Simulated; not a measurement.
**H_O (+1) in a 90-atom cell of La2O3 (P-3m1)**

How does the lattice of La2O3 (P-3m1) respond to H_O at charge +1, and which states lie at the filling edge? The model is a cell of 90 host atoms with 1 O taken out and 1 H put in.

Main program and level: unnamed code; plane-wave PAW DFT, PBE; relaxation and single points of a defect supercell at fixed charge in a uniform background.

## (1) The structure

The cell holds 90 atoms: 36 La, 53 O and 1 H. Cell: a = 11.822 Å, b = 11.822 Å, c = 12.376 Å, α = 90.0°, β = 90.0°, γ = 120.0°. It derives from La2O3 (space group P-3m1). Nearest the centre at fractional (0.667, 0.667, 0.500): H90 at 0.00 Å, La77 at 2.74 Å, La51 at 2.74 Å, La81 at 2.74 Å, La87 at 2.74 Å, La47 at 2.74 Å, La41 at 2.74 Å, O74 at 3.16 Å. The cell carries charge +1.

The host's dielectric constants go in as inputs: (4.91, 4.91, 4.84) for the electrons alone, (26.30, 26.30, 27.07) with the ions, from a response run on this crystal (DFPT, PBEsol) at that run's own cell.

The cell's shortest repeat is 11.8 Å.

## (2) Relaxation, PBE

Random displacements of about 0.05 Å break the site symmetry at the start, so that the relaxation can reach a distorted minimum if there is one. Forces are taken at the zone centre alone. The cell holds 1 electron fewer than the neutral one, with a uniform background that keeps it neutral on the whole.

qp1.relax_smeared/input.yaml

```yaml
crystal:
  lattice:
    - [11.82171805, -9.0e-08, 0.0]
    - [-5.91085895, 10.23790819, 0.0]
    - [0.0, 0.0, 12.37571901]
  atoms:
    - { symbol: La, position: [0.22222222, 0.11111111, 0.37631461] }
    - { symbol: La, position: [0.11111111, 0.22222222, 0.12368539] }
    - { symbol: O, position: [0.22222222, 0.11111111, 0.17734386] }
    - { symbol: O, position: [0.11111111, 0.22222222, 0.32265614] }
    - { symbol: O, position: [0.0, 0.0, 0.0] }
    - { symbol: La, position: [0.22222222, 0.11111111, 0.87631461] }
    - { symbol: La, position: [0.11111111, 0.22222222, 0.62368539] }
    - { symbol: O, position: [0.22222222, 0.11111111, 0.67734386] }
    - { symbol: O, position: [0.11111111, 0.22222222, 0.82265614] }
    - { symbol: O, position: [0.0, 0.0, 0.5] }
    - { symbol: La, position: [0.22222222, 0.44444444, 0.37631461] }
    - { symbol: La, position: [0.11111111, 0.55555556, 0.12368539] }
    - { symbol: O, position: [0.22222222, 0.44444444, 0.17734386] }
    - { symbol: O, position: [0.11111111, 0.55555556, 0.32265614] }
    - { symbol: O, position: [0.0, 0.33333333, 0.0] }
    - { symbol: La, position: [0.22222222, 0.44444444, 0.87631461] }
    - { symbol: La, position: [0.11111111, 0.55555556, 0.62368539] }
    - { symbol: O, position: [0.22222222, 0.44444444, 0.67734386] }
    - { symbol: O, position: [0.11111111, 0.55555556, 0.82265614] }
    - { symbol: O, position: [0.0, 0.33333333, 0.5] }
    - { symbol: La, position: [0.22222222, 0.77777778, 0.37631461] }
    - { symbol: La, position: [0.11111111, 0.88888889, 0.12368539] }
    - { symbol: O, position: [0.22222222, 0.77777778, 0.17734386] }
    - { symbol: O, position: [0.11111111, 0.88888889, 0.32265614] }
    - { symbol: O, position: [0.0, 0.66666667, 0.0] }
    - { symbol: La, position: [0.22222222, 0.77777778, 0.87631461] }
    - { symbol: La, position: [0.11111111, 0.88888889, 0.62368539] }
    - { symbol: O, position: [0.22222222, 0.77777778, 0.67734386] }
    - { symbol: O, position: [0.11111111, 0.88888889, 0.82265614] }
    - { symbol: O, position: [0.0, 0.66666667, 0.5] }
    - { symbol: La, position: [0.55555556, 0.11111111, 0.37631461] }
    - { symbol: La, position: [0.44444444, 0.22222222, 0.12368539] }
    - { symbol: O, position: [0.55555556, 0.11111111, 0.17734386] }
    - { symbol: O, position: [0.44444444, 0.22222222, 0.32265614] }
    - { symbol: O, position: [0.33333333, 0.0, 0.0] }
    - { symbol: La, position: [0.55555556, 0.11111111, 0.87631461] }
    - { symbol: La, position: [0.44444444, 0.22222222, 0.62368539] }
    - { symbol: O, position: [0.55555556, 0.11111111, 0.67734386] }
    - { symbol: O, position: [0.44444444, 0.22222222, 0.82265614] }
    - { symbol: O, position: [0.33333333, 0.0, 0.5] }
    - { symbol: La, position: [0.55555556, 0.44444444, 0.37631461] }
    - { symbol: La, position: [0.44444444, 0.55555556, 0.12368539] }
    - { symbol: O, position: [0.55555556, 0.44444444, 0.17734386] }
    - { symbol: O, position: [0.44444444, 0.55555556, 0.32265614] }
    - { symbol: O, position: [0.33333333, 0.33333333, 0.0] }
    - { symbol: La, position: [0.55555556, 0.44444444, 0.87631461] }
    - { symbol: La, position: [0.44444444, 0.55555556, 0.62368539] }
    - { symbol: O, position: [0.55555556, 0.44444444, 0.67734386] }
    - { symbol: O, position: [0.44444444, 0.55555556, 0.82265614] }
    - { symbol: O, position: [0.33333333, 0.33333333, 0.5] }
    - { symbol: La, position: [0.55555556, 0.77777778, 0.37631461] }
    - { symbol: La, position: [0.44444444, 0.88888889, 0.12368539] }
    - { symbol: O, position: [0.55555556, 0.77777778, 0.17734386] }
    - { symbol: O, position: [0.44444444, 0.88888889, 0.32265614] }
    - { symbol: O, position: [0.33333333, 0.66666667, 0.0] }
    - { symbol: La, position: [0.55555556, 0.77777778, 0.87631461] }
    - { symbol: La, position: [0.44444444, 0.88888889, 0.62368539] }
    - { symbol: O, position: [0.55555556, 0.77777778, 0.67734386] }
    - { symbol: O, position: [0.44444444, 0.88888889, 0.82265614] }
    - { symbol: O, position: [0.33333333, 0.66666667, 0.5] }
    - { symbol: La, position: [0.88888889, 0.11111111, 0.37631461] }
    - { symbol: La, position: [0.77777778, 0.22222222, 0.12368539] }
    - { symbol: O, position: [0.88888889, 0.11111111, 0.17734386] }
    - { symbol: O, position: [0.77777778, 0.22222222, 0.32265614] }
    - { symbol: O, position: [0.66666667, 0.0, 0.0] }
    - { symbol: La, position: [0.88888889, 0.11111111, 0.87631461] }
    - { symbol: La, position: [0.77777778, 0.22222222, 0.62368539] }
    - { symbol: O, position: [0.88888889, 0.11111111, 0.67734386] }
    - { symbol: O, position: [0.77777778, 0.22222222, 0.82265614] }
    - { symbol: O, position: [0.66666667, 0.0, 0.5] }
    - { symbol: La, position: [0.88888889, 0.44444444, 0.37631461] }
    - { symbol: La, position: [0.77777778, 0.55555556, 0.12368539] }
    - { symbol: O, position: [0.88888889, 0.44444444, 0.17734386] }
    - { symbol: O, position: [0.77777778, 0.55555556, 0.32265614] }
    - { symbol: O, position: [0.66666667, 0.33333333, 0.0] }
    - { symbol: La, position: [0.88888889, 0.44444444, 0.87631461] }
    - { symbol: La, position: [0.77777778, 0.55555556, 0.62368539] }
    - { symbol: O, position: [0.88888889, 0.44444444, 0.67734386] }
    - { symbol: O, position: [0.77777778, 0.55555556, 0.82265614] }
    - { symbol: O, position: [0.66666667, 0.33333333, 0.5] }
    - { symbol: La, position: [0.88888889, 0.77777778, 0.37631461] }
    - { symbol: La, position: [0.77777778, 0.88888889, 0.12368539] }
    - { symbol: O, position: [0.88888889, 0.77777778, 0.17734386] }
    - { symbol: O, position: [0.77777778, 0.88888889, 0.32265614] }
    - { symbol: O, position: [0.66666667, 0.66666667, 0.0] }
    - { symbol: La, position: [0.88888889, 0.77777778, 0.87631461] }
    - { symbol: La, position: [0.77777778, 0.88888889, 0.62368539] }
    - { symbol: O, position: [0.88888889, 0.77777778, 0.67734386] }
    - { symbol: O, position: [0.77777778, 0.88888889, 0.82265614] }
    - { symbol: H, position: [0.66666667, 0.66666667, 0.5] }
  host:
    repeats: [3, 3, 2]
    atoms:
      - { symbol: La, position: [0.66666667, 0.33333333, 0.75262921] }
      - { symbol: La, position: [0.33333333, 0.66666667, 0.24737079] }
      - { symbol: O, position: [0.66666667, 0.33333333, 0.35468773] }
      - { symbol: O, position: [0.33333333, 0.66666667, 0.64531227] }
      - { symbol: O, position: [0.0, 0.0, 0.0] }
total_charge: 1
basis:
  ecutwfc: 420
  xc_grid: 2
hamiltonian:
  xc: pbe
  pseudopotentials: { kind: paw, paw: { folder: soft_1 } }
kpoints:
  mp_grid: { grid: [1, 1, 1] }
scf:
  occupations: { method: fermi_dirac, width: 0.01 }
  max_iter: 60
output:
  forces: true
  charged_corrections:
    epsilon: [4.91, 4.91, 4.84]
    static_epsilon: [26.3, 26.3, 27.07]
    defect_position: [0.666667, 0.666667, 0.5]
relax:
  f_tol: 0.01
  max_steps: 80
  random_displacement: { amplitude: 0.05, seed: 831 }
checkpoint:
  write: "../qp1.relax_smeared.run"
  compress: false
  write_wavefunctions: true
  write_every: 100000
```

On the command line:

```sh
dft run input.yaml --threads 4 --pin off --max-ram 11304MiB --backend cpu --events-out ev --progress --plain --runs-dir out
```

Numbers of over 12 decimals in the logs are rounded to 6 here.

Log:

```text
[... repeated set-up lines and file paths are left out, and long positions are rounded to six places ...]
Engine: dft, aarch64-unknown-linux-gnu
Pseudopotentials: kind: paw
Pseudopotential: La, paw, valence charge 11, recommended cutoff 420 eV (normal), soft_1/La.paw
Pseudopotential: O, paw, valence charge 6, recommended cutoff 420 eV (normal), soft_1/O.paw
Pseudopotential: H, paw, valence charge 1, recommended cutoff 420 eV (normal), soft_1/H.paw
Functional definition: PBE
  parameter kappa = 0.804
  parameter beta = 0.066725
  exchange = pbe_x(kappa = kappa, mu = beta*pi^2/3)
  correlation = pbe_c(beta = beta)
Crystal: 90 atoms, lattice volume = 1497.829 Å³
Basis set: ecut = 420 eV, 29333 PW (Γ), exchange–correlation on 160×160×180 points (8 copies of the dense FFT grid, shifted against one another)
Bands: 447, of which v1, the nominal top of the filled ones, is band 357 counted from 1 (356 counted from 0)
Symmetry: 1 space group operations
k-points: 1
Non-local potential: La, projectors of the file, l = 0: 3, l = 1: 2, l = 2: 2, l = 3: 3
Non-local potential: O, projectors of the file, l = 0: 2, l = 1: 2, l = 2: 1
Non-local potential: H, projectors of the file, l = 0: 2, l = 1: 1
PAW form: soft (Blöchl's): semilocal exchange-correlation on the pseudo side does not see the compensation charge
PAW one-centre angular grid: La, 590 points (default); XC on 64 Gauss nodes
PAW one-centre angular grid: O, 110 points (default); XC on 64 Gauss nodes
PAW one-centre angular grid: H, 110 points (default); XC on 64 Gauss nodes
Initial density: superposition of atomic densities (chi_scale 0.1, normalization cell, long waves kept (reshape's long-wave potential 0.33 eV rms))
Initial wavefunctions: pseudopotential atomic-orbital guess
Functional: x = pbe(κ = 0.804, μ = 0.219515), c = pbe(β = 0.066725)
SCF iter   1: F=—  HF=-255290.026505 eV  |F-HF|=—  |Δ(HF+E_count)|=         —  Δρ=6.24e-2  dr2=6.08e1  ethr=3.10e-3  ⟨swp⟩=6.0  Hψ=1804  notcnv=0  defer=46
preconditioner: auto → Resta (q_TF=auto, 2.411 Å⁻¹)  ε∞=5.6  [insulator: Δε(μ)=1.468 eV  Ē_g=11.287 eV  σ=0.010 eV  W_gap=1.00  n_scr=362 (ndim 8)  ℏωp=24.3 eV  f_vac=0.000  D(μ)=0.00/eV (n_scr^D=0)  ε∞_Penn≈5.6]
SCF iter   2: F=—  HF=-255283.225327 eV  |F-HF|=—  |Δ(HF+E_count)|=    6.80e0  Δρ=2.89e-2  dr2=1.74e1  ethr=3.10e-3  ⟨swp⟩=3.0  Hψ=830  notcnv=0  defer=84
SCF iter   3: F=—  HF=-255281.830850 eV  |F-HF|=—  |Δ(HF+E_count)|=    1.39e0  Δρ=1.67e-2  dr2=5.62e0  ethr=2.43e-3  ⟨swp⟩=4.0  Hψ=804  notcnv=0  defer=84
SCF iter   4: F=—  HF=-255281.811125 eV  |F-HF|=—  |Δ(HF+E_count)|=   1.97e-2  Δρ=8.51e-3  dr2=9.80e-1  ethr=7.87e-4  ⟨swp⟩=12.0  Hψ=1078  notcnv=0  defer=84
SCF iter   5: F=—  HF=-255281.774134 eV  |F-HF|=—  |Δ(HF+E_count)|=   3.70e-2  Δρ=2.58e-3  dr2=1.15e-1  ethr=1.37e-4  ⟨swp⟩=7.0  Hψ=825  notcnv=0  defer=84
SCF iter   6: F=—  HF=-255281.884091 eV  |F-HF|=—  |Δ(HF+E_count)|=   1.10e-1  Δρ=1.25e-3  dr2=2.28e-2  ethr=1.60e-5  ⟨swp⟩=7.0  Hψ=744  notcnv=0  defer=85
SCF iter   7: F=—  HF=-255281.900860 eV  |F-HF|=—  |Δ(HF+E_count)|=   1.68e-2  Δρ=6.07e-4  dr2=5.73e-3  ethr=3.19e-6  ⟨swp⟩=7.0  Hψ=708  notcnv=0  defer=84
SCF iter   8: F=—  HF=-255281.904753 eV  |F-HF|=—  |Δ(HF+E_count)|=   3.89e-3  Δρ=2.25e-4  dr2=8.26e-4  ethr=8.02e-7  ⟨swp⟩=7.0  Hψ=660  notcnv=0  defer=84
SCF iter   9: F=—  HF=-255281.906319 eV  |F-HF|=—  |Δ(HF+E_count)|=   1.57e-3  Δρ=1.60e-4  dr2=3.35e-4  ethr=1.16e-7  ⟨swp⟩=3.0  Hψ=779  notcnv=0  defer=84
SCF iter  10: F=—  HF=-255281.906371 eV  |F-HF|=—  |Δ(HF+E_count)|=   5.17e-5  Δρ=3.45e-5  dr2=1.96e-5  ethr=4.69e-8  ⟨swp⟩=3.0  Hψ=685  notcnv=0  defer=84
SCF iter  11: F=—  HF=-255281.906388 eV  |F-HF|=—  |Δ(HF+E_count)|=   1.74e-5  Δρ=3.03e-5  dr2=1.20e-5  ethr=2.75e-9  ⟨swp⟩=3.0  Hψ=685  notcnv=0  defer=84
SCF iter  12: F=-255281.906388 eV  HF=-255281.906388 eV  |F-HF|=1.16e-7  |Δ(HF+E_count)|=   6.83e-7  Δρ=7.59e-6  dr2=9.25e-7  ethr=3.50e-10  ⟨swp⟩=3.0  Hψ=1772  notcnv=0
SCF 1 converged in 12 iterations: F = -255281.906388 eV  dr2 = 9.25e-7
  greatest PAW one-centre occupation: 0.971 electrons in one spin orbital (limit 2), on the La atom at site 60 (counted from 0), in its partial waves of l = 0
relax step   1: F+E_penalty+E_count = -255281.90638763 eV  Δ(F+E_penalty+E_count) = +0.000e0 eV  max|allowed force component| = 1.638e0 eV/Å  Δτ_max = 0.0000 Å  (12 SCF iters, dr2 threshold 2.50e-6 eV, accepted)
[... the SCF cycles and remarks between the steps are left out from here to the last step ...]
relax step   2: F+E_penalty+E_count = -255282.43693750 eV  Δ(F+E_penalty+E_count) = -5.305e-1 eV  max|allowed force component| = 1.681e0 eV/Å  Δτ_max = 0.1969 Å  (8 SCF iters, dr2 threshold 1.00e-4 eV, accepted)
relax step   3: F+E_penalty+E_count = -255283.45329173 eV  Δ(F+E_penalty+E_count) = -1.016e0 eV  max|allowed force component| = 2.502e-1 eV/Å  Δτ_max = 0.0740 Å  (7 SCF iters, dr2 threshold 1.00e-4 eV, accepted)
relax step   4: F+E_penalty+E_count = -255283.50021121 eV  Δ(F+E_penalty+E_count) = -4.692e-2 eV  max|allowed force component| = 1.378e-1 eV/Å  Δτ_max = 0.0133 Å  (6 SCF iters, dr2 threshold 3.91e-6 eV, accepted)
relax step   5: F+E_penalty+E_count = -255283.53729970 eV  Δ(F+E_penalty+E_count) = -3.709e-2 eV  max|allowed force component| = 9.026e-2 eV/Å  Δτ_max = 0.0230 Å  (7 SCF iters, dr2 threshold 1.19e-6 eV, accepted)
relax step   6: F+E_penalty+E_count = -255283.54708841 eV  Δ(F+E_penalty+E_count) = -9.789e-3 eV  max|allowed force component| = 1.038e-1 eV/Å  Δτ_max = 0.0422 Å  (7 SCF iters, dr2 threshold 2.47e-6 eV, accepted)
relax step   7: F+E_penalty+E_count = -255283.53316985 eV  Δ(F+E_penalty+E_count) = +1.392e-2 eV  max|allowed force component| = 1.570e-1 eV/Å  Δτ_max = 0.0446 Å  (6 SCF iters, dr2 threshold 4.62e-6 eV, rejected (line search))
relax step   8: F+E_penalty+E_count = -255283.55309153 eV  Δ(F+E_penalty+E_count) = -6.003e-3 eV  max|allowed force component| = 4.466e-2 eV/Å  Δτ_max = 0.0223 Å  (8 SCF iters, accepted)
relax step   9: F+E_penalty+E_count = -255283.55477350 eV  Δ(F+E_penalty+E_count) = -1.682e-3 eV  max|allowed force component| = 3.078e-3 eV/Å  Δτ_max = 0.0230 Å  (7 SCF iters, dr2 threshold 3.70e-7 eV, accepted)
iter 1 solved again at ethr=1.06e-11 eV; its pass at ethr=3.10e-3 eV (dr2=7.57e-8 eV) is discarded
SCF iter   1: F=—  HF=-255283.555400 eV  |F-HF|=—  |Δ(HF+E_count)|=         —  Δρ=3.30e-6  dr2=8.03e-8  ethr=1.06e-11  ⟨swp⟩=2.0  Hψ=1601  notcnv=0  defer=82
SCF iter   2: F=—  HF=-255283.554773 eV  |F-HF|=—  |Δ(HF+E_count)|=   6.26e-4  Δρ=2.06e-6  dr2=3.92e-8  ethr=1.06e-11  ⟨swp⟩=5.0  Hψ=1839  notcnv=0
SCF iter   3: F=-255283.554774 eV  HF=-255283.554773 eV  |F-HF|=1.83e-8  |Δ(HF+E_count)|=   1.38e-8  Δρ=1.29e-6  dr2=1.51e-8  ethr=5.49e-12  ⟨swp⟩=2.0  Hψ=1166  notcnv=0
SCF 10 converged in 3 iterations: F = -255283.554774 eV  dr2 = 1.51e-8
relax step  10: F+E_penalty+E_count = -255283.55477351 eV  Δ(F+E_penalty+E_count) = -7.247e-9 eV  max|allowed force component| = 3.061e-3 eV/Å  Δτ_max = 0.0000 Å  (3 SCF iters, accepted)
NSCF: frozen V_eff on 1 k-points
the band table was solved once a step of the walk had ended and its energy, with any forces and stress, was formed, with the checks that follow a solve (2398 applications of the Hamiltonian). They found nothing against the state; [...]
SCF converged after 3 iterations
Free energy (F): -255283.554774 eV
Harris-Foulkes:  -255283.554773 eV  (|F-HF|=1.83e-8)
Internal energy: -255283.554774 eV  (E = F + TS)
E sigma→0 (E₀):  -255283.554774 eV
Fermi energy:    11.286378 eV
--- Per-component energies (eV) ---
  E_band       = -383.033033
  E_kinetic    = 15671.629155
  E_local      = -27421.431415  (includes V_loc(G=0)·N_el)
  E_nonlocal   = 5907.821842
  E_hartree    = 10257.406799
  E_xc         = -8999.172860
  E_vxc        = -10140.156524  (∫ρ·V_xc dr)
  E_paw        = -203613.363239  (= ΣΔE_a)
  E_vpaw       = -4915.749583  (= ΣTr[D̂ρ^β])
  E_aug_tail   = 0.039043  (compensation charges beyond the density's cutoff)
  E_ewald      = -47086.484099
  E_smearing   = -0.000000  (= −TS)
  E_closure    = -0.000000  (closes the sum)
  E_deformation_potential = 20.134787  (in the stress; not in F)
  Σ components = -255283.554774   (vs F -255283.554774, Δ=0.00e0)
--- Forces (eV/Å), atoms counted from 1 ---
  atom   1  La    -0.00157413    -0.00130710    -0.00066168
  atom   2  La    -0.00015699     0.00103485    -0.00058850
  [... 38 atoms left out ...]
  atom  41  La    -0.00033114     0.00112793    -0.00187462
  [... 5 atoms left out ...]
  atom  47  La     0.00116053     0.00061044     0.00202231
  atom  48  O     -0.00002746    -0.00106728    -0.00062030
  [... 2 atoms left out ...]
  atom  51  La     0.00105749    -0.00035157    -0.00196191
  [... 6 atoms left out ...]
  atom  58  O     -0.00061342     0.00120740    -0.00240148
  [... 15 atoms left out ...]
  atom  74  O      0.00029183     0.00133887     0.00229671
  [... 2 atoms left out ...]
  atom  77  La    -0.00161780     0.00137324     0.00247886
  [... 3 atoms left out ...]
  atom  81  La    -0.00021099    -0.00114978    -0.00160515
  [... 5 atoms left out ...]
  atom  87  La     0.00004354    -0.00215538     0.00306113
  [... 2 atoms left out ...]
  atom  90  H     -0.00146992    -0.00142334    -0.00012027
  max |Σ_I F_I| component: 2.50e-5 eV/Å
--- Charged-cell corrections in eV (Makov–Payne, q = +1.000 e, ε = [26.300, 26.300, 27.070]) ---
  F (periodic)     = -255283.554774  (uncorrected; the corrections below are reported, never added to it)
  E_corr1          = +0.067539  (monopole, q²α_M/2ε̄L, of the cell on which ε is isotropic)
  F Makov-Payne    = -255283.487234  (F + E_corr1; no measured alignment; for a localised charge, not one spread in a band: unchecked)
  no potential alignment in this run, which stands beside a crystal: run the host's input off dft write-host-input, and read the two finished runs by dft place-levels (neither reads a slab, a wire or a sheet, whose cell leaves a vacuum)
--- Band table (eV) ---
  k-point 0: bands = ["-20.4858", "-20.4012", "-20.3691", "-20.3690", [... 439 left out ...] "14.5494", "14.5574", "14.5578", "14.5643"]
--- Relaxed structure (10 steps of the walk, 9 accepted, 0 SCFs on fresh bases) ---
  F+E_penalty+E_count = -255283.55477351 eV   max|allowed force component| = 3.061e-3 eV/Å
  atoms:
    - { symbol: La, position: [0.221683, 0.111686, 0.375911] }
    - { symbol: La, position: [0.111006, 0.222300, 0.124322] }
    [... 38 atoms left out ...]
    - { symbol: La, position: [0.551670, 0.436720, 0.373889] }
    [... 5 atoms left out ...]
    - { symbol: La, position: [0.436682, 0.551689, 0.626034] }
    - { symbol: O, position: [0.557744, 0.448831, 0.671030] }
    [... 2 atoms left out ...]
    - { symbol: La, position: [0.551674, 0.781683, 0.373858] }
    [... 6 atoms left out ...]
    - { symbol: O, position: [0.557734, 0.775579, 0.671153] }
    [... 15 atoms left out ...]
    - { symbol: O, position: [0.775550, 0.557731, 0.328742] }
    [... 2 atoms left out ...]
    - { symbol: La, position: [0.781678, 0.551701, 0.626061] }
    [... 3 atoms left out ...]
    - { symbol: La, position: [0.896592, 0.781668, 0.373828] }
    [... 5 atoms left out ...]
    - { symbol: La, position: [0.781649, 0.896673, 0.626080] }
    [... 2 atoms left out ...]
    - { symbol: H, position: [0.666850, 0.666839, 0.499947] }
```

Wall time 3.4 min (4 threads of Arm Neoverse V1, shared host); peak memory 2.4 GiB.

The steps of the relaxation:

```csv
step,energy less that of the first step (eV),largest force component (eV/Å)
1,0.0000,1.6379
2,-0.5305,1.6809
3,-1.5469,0.2502
4,-1.5938,0.1378
5,-1.6309,0.0903
6,-1.6407,0.1038
7,-1.6268,0.1570
8,-1.6467,0.0447
9,-1.6484,0.0031
10,-1.6484,0.0031
```

Relaxation step 7 was tried and not accepted.

The atoms that moved most (Å, from the sites as typed, ahead of the random displacement):

```csv
atom,dx,dy,dz,length
O48,0.000,0.045,-0.078,0.090
O44,0.039,0.023,0.078,0.089
O58,0.039,-0.023,-0.076,0.089
O74,-0.039,0.022,0.076,0.088
O88,-0.039,-0.022,-0.075,0.088
O84,0.000,-0.045,0.075,0.088
La87,0.000,0.080,0.030,0.085
La77,0.069,-0.039,0.030,0.085
```

The largest force component ends at 0.0031 eV/Å, within the tolerance of 0.01 eV/Å. The energy fell by 1.65 eV, counted from the randomly displaced start.

Neighbours of H90 at the end:

```csv
atom,distance (Å)
La81,2.823
La87,2.824
La77,2.825
La51,2.825
La41,2.826
La47,2.826
O88,3.075
O84,3.075
O74,3.076
O58,3.076
O48,3.076
O44,3.077
```

(Continued in part 2 of 2.)

[Logs are printed without paths, hosts, clocks, repeated set-up lines and the standing remarks that a program may print on its own settings, such as how far it seeks lower states.]

[Hosts, paths, dates, database ids (printed as entryN), source tags and the programs' standing remarks are cut or masked in the printed files.]

[A defect's name tells the site on which it was built; relaxed atoms can leave that site.]

[For some hosts the program warned that the k-mesh of the response run may be too coarse for force constants and the static dielectric constant; such warnings are not shown here.]
